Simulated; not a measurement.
# CsPbBr3 (Pm-3m): the gap under strain at three levels, part 3 of 4

Aim: how the gap of CsPbBr3 (Pm-3m) follows strain, by a semilocal functional, a hybrid and G0W0.

A semilocal functional, HSE06 and G0W0, plane waves, PAW. Known limits of the many-body steps: not at the basis limit; no spin-orbit coupling.

So far. Step 13 (Hydrostatic +4.0 %: HSE06): The gap stands +0.71 eV against PBE. Step 15 (Uniaxial along z +2.0 %: PBE): The gap is direct, at (0.500, 0.500, 0.500).

**16. Uniaxial along z +2.0 %: G0W0**

This step: G0W0 on PBE, plane waves, PAW; PAW set soft_1.

The input, input.yaml:

```yaml
crystal:
  lattice:
    - [5.94863082, 0.0, 0.0]
    - [0.0, 5.94863082, 0.0]
    - [0.0, 0.0, 6.0676034364]
  atoms:
    - { symbol: Cs, position: [0.0, 0.0, 0.0] }
    - { symbol: Pb, position: [0.5, 0.5, 0.5] }
    - { symbol: Br, position: [0.5, 0.5, 0.0] }
    - { symbol: Br, position: [0.5, 0.0, 0.5] }
    - { symbol: Br, position: [0.0, 0.5, 0.5] }
kpoints:
  mp_grid: { grid: [4, 4, 4] }
hamiltonian:
  xc: pbe
  pseudopotentials: { kind: paw, paw: { folder: soft_1 } }
scf:
  occupations: { method: fixed }
gw:
  n_empty_bands: 791
  ecut_chi: 140
  qp_bands: [v2, c2]
  qp_kpoints: band_edges
  screening: { model: contour_deformation }
```

Launch:

```console
> dft run input.yaml --threads 3 --pin off --max-ram 92160MiB --backend cuda --events-out ev --progress --plain --runs-dir out --devices 1 --max-vram 13GiB
```

Numbers of over 12 decimals in the logs are rounded to 6 here.

The program printed:

```text
GPUs: using 1 of 1 available (devices: 1).
[...]
GPU FFT provider: cuFFT
GPU libraries: cuBLAS 13.8.2, cuFFT 12.4.0, cuSOLVER 12.3.4
Crystal: 5 atoms, lattice volume = 214.709 Å³
Basis set: ecut = 420 eV, 4197 PW (Γ)
Bands: 27, of which v1, the nominal top of the filled ones, is band 22 counted from 1 (21 counted from 0)
Symmetry: 16 space group operations
[...]
k-points: 18 of 64
[...]
14    24      5.1200    -8.4471    -3.2985   -12.0572  0.7867     5.4334     5.4315  root
[...]
17    21      1.7364   -19.5310     2.5699   -15.7160  0.7396     0.4389     0.4913  root
    17    22      3.0654   -19.1287     0.7904   -17.5001  0.7693     2.2125     2.2273  root
    17    23      4.7402    -7.8251    -3.2558   -11.3665  0.7905     5.0273     5.0258  root
    17    24      4.8600    -7.9719    -3.2686   -11.5380  0.7908     5.1591     5.1575  root
[key lines of the parts left out:]
SCF converged after 8 iterations
Free energy (F): -25935.846521 eV
Fermi energy:    3.065388 eV
```

The job ended after 63 s (1 × NVIDIA H100 80GB HBM3 (shared by 6 runs) with 3 threads of AMD EPYC 7R13 (Zen 3), shared host; peak memory 4.3 GiB; 1.9 min of CPU time).

This step gave:

- bands summed: 813
- RPA ε∞ on this mesh (eigenvalues): 4.863, 5.102, 5.102
- plane waves in the screening matrix: 791
- G0W0 gap on the mesh: 2.799 eV
- k of the valence top: -0.5, -0.5, -0.5
- k of the conduction bottom: -0.5, -0.5, -0.5
- starting gap on the mesh: 1.675 eV
- least direct G0W0 gap on the computed points: 2.799 eV

The gap on the mesh goes from 1.67 eV to 2.80 eV, a correction of +1.12 eV. Between the two edge states, bare exchange in place of the xc potential would open the gap by 5.17 eV, and correlation takes back 4.05 eV.

**17. Uniaxial along z +2.0 %: HSE06**

This step: DFT, HSE06, plane waves, PAW; PAW set soft_1.

Changes to input.yaml since step 16:

```diff
@@ -12,5 +12,8 @@
 kpoints:
-  mp_grid: { grid: [4, 4, 4] }
+  mp_grid: { grid: [2, 2, 2] }
+  band_path:
+    path: [[0.0, 0.0, 0.0], [0.0, 0.5, 0.0], [0.5, 0.5, 0.0], [0.5, 0.5, 0.5]]
+    npoints: 1
 hamiltonian:
-  xc: pbe
+  xc: hse06
   pseudopotentials: { kind: paw, paw: { folder: soft_1 } }
@@ -18,7 +21,4 @@
   occupations: { method: fixed }
-gw:
-  n_empty_bands: 791
-  ecut_chi: 140
-  qp_bands: [v2, c2]
-  qp_kpoints: band_edges
-  screening: { model: contour_deformation }
+  n_extra_bands: 5
+output:
+  eigenvalues: true
```

The program printed:

```text
[...]
GPUs: using 1 of 1 available (devices: 1).
[...]
GPU FFT provider: cuFFT
GPU libraries: cuBLAS 13.8.2, cuFFT 12.4.0, cuSOLVER 12.3.4
Crystal: 5 atoms, lattice volume = 214.709 Å³
Basis set: ecut = 420 eV, 4197 PW (Γ)
Bands: 27, of which v1, the nominal top of the filled ones, is band 22 counted from 1 (21 counted from 0)
Symmetry: 16 space group operations
[...]
k-points: 6 of 8
[...]
E sigma→0 (E₀):  -25949.526754 eV
Fermi energy:    2.567434 eV
[...]
--- Band table (eV; the first three rows and the last of 6) ---
  k-point 0: bands = [... 18 lower, 0.4873, 0.5965, 0.5965, 0.6002, 6.6319, 7.8212, 7.8659, 8.5761, ... 1 higher]
  k-point 1: bands = [... 18 lower, 0.3723, 0.4963, 0.4963, 1.0886, 5.9453, 8.0299, 8.6431, 8.7557, ... 1 higher]
  k-point 2: bands = [... 18 lower, 0.3769, 0.4981, 0.5070, 1.1986, 6.0033, 8.0967, 8.5640, 8.6622, ... 1 higher]
  k-point 5: bands = [... 18 lower, 0.9495, 0.9495, 0.9666, 2.5674, 4.9220, 5.0510, 5.0510, 8.1577, ... 1 higher]
[key lines of the parts left out:]
Free energy (F): -25949.526754 eV
```

Run time: 16 s. Hardware: 1 × NVIDIA H100 80GB HBM3 (shared by 6 runs) with 3 threads; peak memory 1.1 GiB.

This step gave:

```
gap                  : 2.355 eV
valence top at       : R
conduction bottom at : R
least direct gap     : 2.355 eV
```

The gap stands +0.68 eV against PBE.

**18. Biaxial in xy +1.5 %: relaxing the ions**

This step: DFT, PBE, plane waves, PAW; PAW set soft_1.

The cell differs from the one that the last finished run ended in (a 5.949 → 6.038 Å, b 5.949 → 6.038 Å, c 6.068 → 5.949 Å).

The input, input.yaml:

```yaml
crystal:
  lattice:
    - [6.0378602823, 0.0, 0.0]
    - [0.0, 6.0378602823, 0.0]
    - [0.0, 0.0, 5.94863082]
  atoms:
    - { symbol: Cs, position: [0.0, 0.0, 0.0] }
    - { symbol: Pb, position: [0.5, 0.5, 0.5] }
    - { symbol: Br, position: [0.5, 0.5, 0.0] }
    - { symbol: Br, position: [0.5, 0.0, 0.5] }
    - { symbol: Br, position: [0.0, 0.5, 0.5] }
kpoints:
  mp_grid: { grid: [4, 4, 4] }
hamiltonian:
  xc: pbe
  pseudopotentials: { kind: paw, paw: { folder: soft_1 } }
scf:
  occupations: { method: fermi_dirac, width: 0.02 }
relax:
  f_tol: 0.01
```

The program printed:

```text
GPUs: using 1 of 1 available (devices: 1).
[...]
GPU FFT provider: cuFFT
GPU libraries: cuBLAS 13.8.2, cuFFT 12.4.0, cuSOLVER 12.3.4
Crystal: 5 atoms, lattice volume = 216.862 Å³
Basis set: ecut = 420 eV, 4239 PW (Γ), exchange–correlation on 90×90×80 points (8 copies of the dense FFT grid, shifted against one another)
Bands: 27, of which v1, the nominal top of the filled ones, is band 22 counted from 1 (21 counted from 0)
[...]
Internal energy: -25935.850863 eV  (E = F + TS)
E sigma→0 (E₀):  -25935.850863 eV
Fermi energy:    3.804989 eV
[...]
--- Relaxed structure (1 steps of the walk, 1 accepted, 0 SCFs on fresh bases) ---
  F+E_penalty+E_count = -25935.85086304 eV   max|allowed force component| = 7.037e-25 eV/Å
  atoms:
    - { symbol: Cs, position: [0.0, 0.0, 0.0] }
    - { symbol: Pb, position: [0.5, 0.5, 0.5] }
    - { symbol: Br, position: [0.5, 0.5, 0.0] }
    - { symbol: Br, position: [0.5, 0.0, 0.5] }
    - { symbol: Br, position: [0.0, 0.5, 0.5] }
[key lines of the parts left out:]
SCF converged after 8 iterations
Free energy (F): -25935.850863 eV
```

It took 3.9 s on 1 × NVIDIA H100 80GB HBM3 (shared by 6 runs) with 3 threads; peak memory 0.94 GiB.

The forces vanish from the start, and no atom moves.

**19. Biaxial in xy +1.5 %: PBE**

input.yaml, the sections that differ from step 18:

```yaml
kpoints:
  mp_grid: { grid: [4, 4, 4] }
  band_path:
    path: [[0.0, 0.0, 0.0], [0.0, 0.5, 0.0], [0.5, 0.5, 0.0], [0.5, 0.5, 0.5]]
    npoints: 1
scf:
  occupations: { method: fermi_dirac, width: 0.02 }
  n_extra_bands: 5
output:
  eigenvalues: true
  forces: true
  stress: true
  write_density: true
  write_potential: true
  elf: true
  volumetric_format: npy
# crystal, hamiltonian: as in step 18
# relax: removed
```

The program printed:

```text
[...]
GPUs: using 1 of 1 available (devices: 1).
[...]
GPU FFT provider: cuFFT
GPU libraries: cuBLAS 13.8.2, cuFFT 12.4.0, cuSOLVER 12.3.4
Crystal: 5 atoms, lattice volume = 216.862 Å³
Basis set: ecut = 420 eV, 4239 PW (Γ), exchange–correlation on 90×90×80 points (8 copies of the dense FFT grid, shifted against one another)
[...]
k-point 0: bands = [... 18 lower, 1.2385, 1.3117, 1.3117, 1.3135, 6.2417, 7.4340, 7.4645, 8.1469, ... 1 higher]
  k-point 1: bands = [... 18 lower, 1.1793, 1.2664, 1.2664, 1.3084, 6.7547, 7.3451, 7.7956, 7.8791, ... 1 higher]
  k-point 2: bands = [... 18 lower, 1.1227, 1.2315, 1.2315, 1.7800, 5.6594, 7.6576, 8.1423, 8.1423, ... 1 higher]
  k-point 17: bands = [... 18 lower, 1.6437, 1.6542, 1.6542, 2.9320, 4.6919, 4.6919, 4.7832, 7.7355, ... 1 higher]
[key lines of the parts left out:]
SCF converged after 8 iterations
Free energy (F): -25935.850863 eV
Fermi energy:    3.804989 eV
P = ⅓ Tr σ = 0.0328 GPa (0.328 kbar)
```

Wall time 5.8 s (1 × NVIDIA H100 80GB HBM3 (shared by 6 runs) with 3 threads); peak memory 0.99 GiB; 5.2 s of CPU time.

Numbers from this step:

```
pressure             : 0.03282 GPa
gap                  : 1.760 eV
valence top at       : R
conduction bottom at : R
least direct gap     : 1.760 eV
```

The gap is direct, at (0.500, 0.500, 0.500).

**20. Biaxial in xy +1.5 %: G0W0**

This step: G0W0 on PBE, plane waves, PAW; PAW set soft_1.

input.yaml, the sections that differ from step 19:

```yaml
kpoints:
  mp_grid: { grid: [4, 4, 4] }
scf:
  occupations: { method: fixed }
gw:
  n_empty_bands: 791
  ecut_chi: 140
  qp_bands: [v2, c2]
  qp_kpoints: band_edges
  screening: { model: contour_deformation }
# crystal, hamiltonian: as in step 19
# output: removed
```

The program printed:

```text
GPUs: using 1 of 1 available (devices: 1).
[...]
GPU FFT provider: cuFFT
GPU libraries: cuBLAS 13.8.2, cuFFT 12.4.0, cuSOLVER 12.3.4
Crystal: 5 atoms, lattice volume = 216.862 Å³
Basis set: ecut = 420 eV, 4239 PW (Γ)
Bands: 27, of which v1, the nominal top of the filled ones, is band 22 counted from 1 (21 counted from 0)
Symmetry: 16 space group operations
[...]
k-points: 18 of 64
[...]
8    24      5.2493    -8.7387    -3.3480   -12.4239  0.7832     5.5887     5.5865  root
[...]
17    21      1.6542   -19.4978     2.5715   -15.6760  0.7388     0.3517     0.4039  root
    17    22      2.9320   -19.1128     0.8154   -17.4514  0.7686     2.0712     2.0861  root
    17    23      4.6919    -7.8516    -3.2552   -11.4019  0.7904     4.9885     4.9870  root
    17    24      4.6919    -7.8516    -3.2552   -11.4019  0.7904     4.9885     4.9870  root
[key lines of the parts left out:]
SCF converged after 8 iterations
Free energy (F): -25935.850900 eV
Fermi energy:    2.932031 eV
```

Run time: 73 s. Hardware: 1 × NVIDIA H100 80GB HBM3 (shared by 6 runs) with 3 threads; peak memory 4.3 GiB.

Numbers from this step:

```yaml
bands_summed: 813
rpa_eps_infinity_on_this_mesh_eigenvalues: 4.873, 4.873, 5.049
plane_waves_in_the_screening_matrix: 799
g0w0_gap_on_the_mesh: 2.901 eV
k_of_the_valence_top: -0.5, -0.5, -0.5
k_of_the_conduction_bottom: -0.5, -0.5, -0.5
starting_gap_on_the_mesh: 1.760 eV
least_direct_g0w0_gap_on_the_computed_points: 2.901 eV
```

The gap on the mesh goes from 1.76 eV to 2.90 eV, a correction of +1.14 eV. Between the two edge states, bare exchange in place of the xc potential would open the gap by 5.21 eV, and correlation takes back 4.07 eV.

**21. Biaxial in xy +1.5 %: HSE06**

This step: DFT, HSE06, plane waves, PAW; PAW set soft_1.

Changes to input.yaml since step 20:

```diff
@@ -12,5 +12,8 @@
 kpoints:
-  mp_grid: { grid: [4, 4, 4] }
+  mp_grid: { grid: [2, 2, 2] }
+  band_path:
+    path: [[0.0, 0.0, 0.0], [0.0, 0.5, 0.0], [0.5, 0.5, 0.0], [0.5, 0.5, 0.5]]
+    npoints: 1
 hamiltonian:
-  xc: pbe
+  xc: hse06
   pseudopotentials: { kind: paw, paw: { folder: soft_1 } }
@@ -18,7 +21,4 @@
   occupations: { method: fixed }
-gw:
-  n_empty_bands: 791
-  ecut_chi: 140
-  qp_bands: [v2, c2]
-  qp_kpoints: band_edges
-  screening: { model: contour_deformation }
+  n_extra_bands: 5
+output:
+  eigenvalues: true
```

The program printed:

```text
[...]
GPUs: using 1 of 1 available (devices: 1).
[...]
GPU FFT provider: cuFFT
GPU libraries: cuBLAS 13.8.2, cuFFT 12.4.0, cuSOLVER 12.3.4
Crystal: 5 atoms, lattice volume = 216.862 Å³
Basis set: ecut = 420 eV, 4239 PW (Γ)
Bands: 27, of which v1, the nominal top of the filled ones, is band 22 counted from 1 (21 counted from 0)
Symmetry: 16 space group operations
[...]
k-points: 6 of 8
[...]
E sigma→0 (E₀):  -25949.539726 eV
Fermi energy:    2.429880 eV
[...]
--- Band table (eV; the first three rows and the last of 6) ---
  k-point 0: bands = [... 18 lower, 0.4272, 0.5251, 0.5276, 0.5276, 6.5427, 7.7545, 7.7873, 8.4866, ... 1 higher]
  k-point 1: bands = [... 18 lower, 0.3155, 0.4362, 0.4362, 1.1170, 5.8942, 8.0103, 8.5390, 8.5390, ... 1 higher]
  k-point 2: bands = [... 18 lower, 0.3075, 0.4276, 0.4365, 1.0341, 5.8496, 7.9584, 8.5528, 8.5718, ... 1 higher]
  k-point 5: bands = [... 18 lower, 0.8729, 0.8839, 0.8839, 2.4299, 4.8758, 4.8758, 4.9742, 8.0685, ... 1 higher]
[key lines of the parts left out:]
Free energy (F): -25949.539726 eV
```

Run time: 12 s. Hardware: 1 × NVIDIA H100 80GB HBM3 (shared by 6 runs) with 3 threads; peak memory 1.1 GiB; 14 s of CPU time.

Numbers from this step:

| Item | Value |
| --- | --- |
| gap | 2.446 eV |
| valence top at | R |
| conduction bottom at | R |
| least direct gap | 2.446 eV |

The gap stands +0.69 eV against PBE.

**22. Uniaxial along x -1.5 %: relaxing the ions**

This step: DFT, PBE, plane waves, PAW; PAW set soft_1.

The cell differs from the one that the last finished run ended in (a 6.038 → 5.859 Å, b 6.038 → 5.949 Å).

The input, input.yaml:

```yaml
crystal:
  lattice:
    - [5.8594013577, 0.0, 0.0]
    - [0.0, 5.94863082, 0.0]
    - [0.0, 0.0, 5.94863082]
  atoms:
    - { symbol: Cs, position: [0.0, 0.0, 0.0] }
    - { symbol: Pb, position: [0.5, 0.5, 0.5] }
    - { symbol: Br, position: [0.5, 0.5, 0.0] }
    - { symbol: Br, position: [0.5, 0.0, 0.5] }
    - { symbol: Br, position: [0.0, 0.5, 0.5] }
kpoints:
  mp_grid: { grid: [4, 4, 4] }
hamiltonian:
  xc: pbe
  pseudopotentials: { kind: paw, paw: { folder: soft_1 } }
scf:
  occupations: { method: fermi_dirac, width: 0.02 }
relax:
  f_tol: 0.01
```

The program printed:

```text
GPUs: using 1 of 1 available (devices: 1).
[...]
GPU FFT provider: cuFFT
GPU libraries: cuBLAS 13.8.2, cuFFT 12.4.0, cuSOLVER 12.3.4
Crystal: 5 atoms, lattice volume = 207.342 Å³
Basis set: ecut = 420 eV, 4019 PW (Γ), exchange–correlation on 80×80×80 points (8 copies of the dense FFT grid, shifted against one another)
Bands: 27, of which v1, the nominal top of the filled ones, is band 22 counted from 1 (21 counted from 0)
[...]
Internal energy: -25935.822190 eV  (E = F + TS)
E sigma→0 (E₀):  -25935.822190 eV
Fermi energy:    4.328220 eV
[...]
--- Relaxed structure (1 steps of the walk, 1 accepted, 0 SCFs on fresh bases) ---
  F+E_penalty+E_count = -25935.82219027 eV   max|allowed force component| = 2.727e-25 eV/Å
  atoms:
    - { symbol: Cs, position: [0.0, 0.0, 0.0] }
    - { symbol: Pb, position: [0.5, 0.5, 0.5] }
    - { symbol: Br, position: [0.5, 0.5, 0.0] }
    - { symbol: Br, position: [0.5, 0.0, 0.5] }
    - { symbol: Br, position: [0.0, 0.5, 0.5] }
[key lines of the parts left out:]
SCF converged after 8 iterations
Free energy (F): -25935.822190 eV
```

Elapsed: 3.5 s, on 1 × NVIDIA H100 80GB HBM3 (shared by 6 runs) with 3 threads; peak memory 0.96 GiB; 3.2 s of CPU time.

The forces vanish from the start, and no atom moves.

**23. Uniaxial along x -1.5 %: PBE**

Changes to input.yaml since step 22:

```diff
@@ -13,2 +13,5 @@
   mp_grid: { grid: [4, 4, 4] }
+  band_path:
+    path: [[0.0, 0.0, 0.0], [0.0, 0.5, 0.0], [0.5, 0.5, 0.0], [0.5, 0.5, 0.5]]
+    npoints: 1
 hamiltonian:
@@ -18,3 +21,6 @@
   occupations: { method: fermi_dirac, width: 0.02 }
-relax:
-  f_tol: 0.01
+  n_extra_bands: 5
+output:
+  eigenvalues: true
+  forces: true
+  stress: true
```

The program printed:

```text
[...]
GPUs: using 1 of 1 available (devices: 1).
[...]
GPU FFT provider: cuFFT
GPU libraries: cuBLAS 13.8.2, cuFFT 12.4.0, cuSOLVER 12.3.4
Crystal: 5 atoms, lattice volume = 207.342 Å³
Basis set: ecut = 420 eV, 4019 PW (Γ), exchange–correlation on 80×80×80 points (8 copies of the dense FFT grid, shifted against one another)
[...]
k-point 0: bands = [... 18 lower, 1.5440, 1.6372, 1.6372, 1.6379, 6.6463, 7.7629, 7.7962, 8.4909, ... 1 higher]
  k-point 1: bands = [... 18 lower, 1.4816, 1.5790, 1.5849, 1.6543, 7.1772, 7.8002, 8.1462, 8.1952, ... 1 higher]
  k-point 2: bands = [... 18 lower, 1.4077, 1.5334, 1.5427, 2.1491, 6.1450, 8.0499, 8.6788, 8.7327, ... 1 higher]
  k-point 17: bands = [... 18 lower, 1.9862, 1.9997, 1.9997, 3.5379, 5.1325, 5.1325, 5.2343, 8.1408, ... 1 higher]
[key lines of the parts left out:]
SCF converged after 8 iterations
Free energy (F): -25935.822190 eV
Fermi energy:    4.328220 eV
P = ⅓ Tr σ = 0.9673 GPa (9.673 kbar)
```

The job ended after 4.3 s (1 × NVIDIA H100 80GB HBM3 (shared by 6 runs) with 3 threads; peak memory 0.95 GiB).

This step gave:

```
pressure             : 0.9673 GPa
gap                  : 1.595 eV
valence top at       : R
conduction bottom at : R
least direct gap     : 1.595 eV
```

The gap is direct, at (0.500, 0.500, 0.500).

(Continued in part 4 of 4.)

[Paths, hosts, dates, memory and timing lines, banners, echoed tables and standing remarks are left out of the program output.]

[Logs are printed without paths, hosts, clocks, repeated set-up lines and the standing remarks that a program may print on its own settings, such as how far it seeks lower states.]

[Runs of the session that timed out or met a known fault of the program may be left out.]

[Cells called generated may have been cut or substituted from an entry of the Crystallography Open Database or the Materials Project.]

[Hosts, paths, dates, database ids (printed as entryN), source tags and the programs' standing remarks are cut or masked in the printed files.]
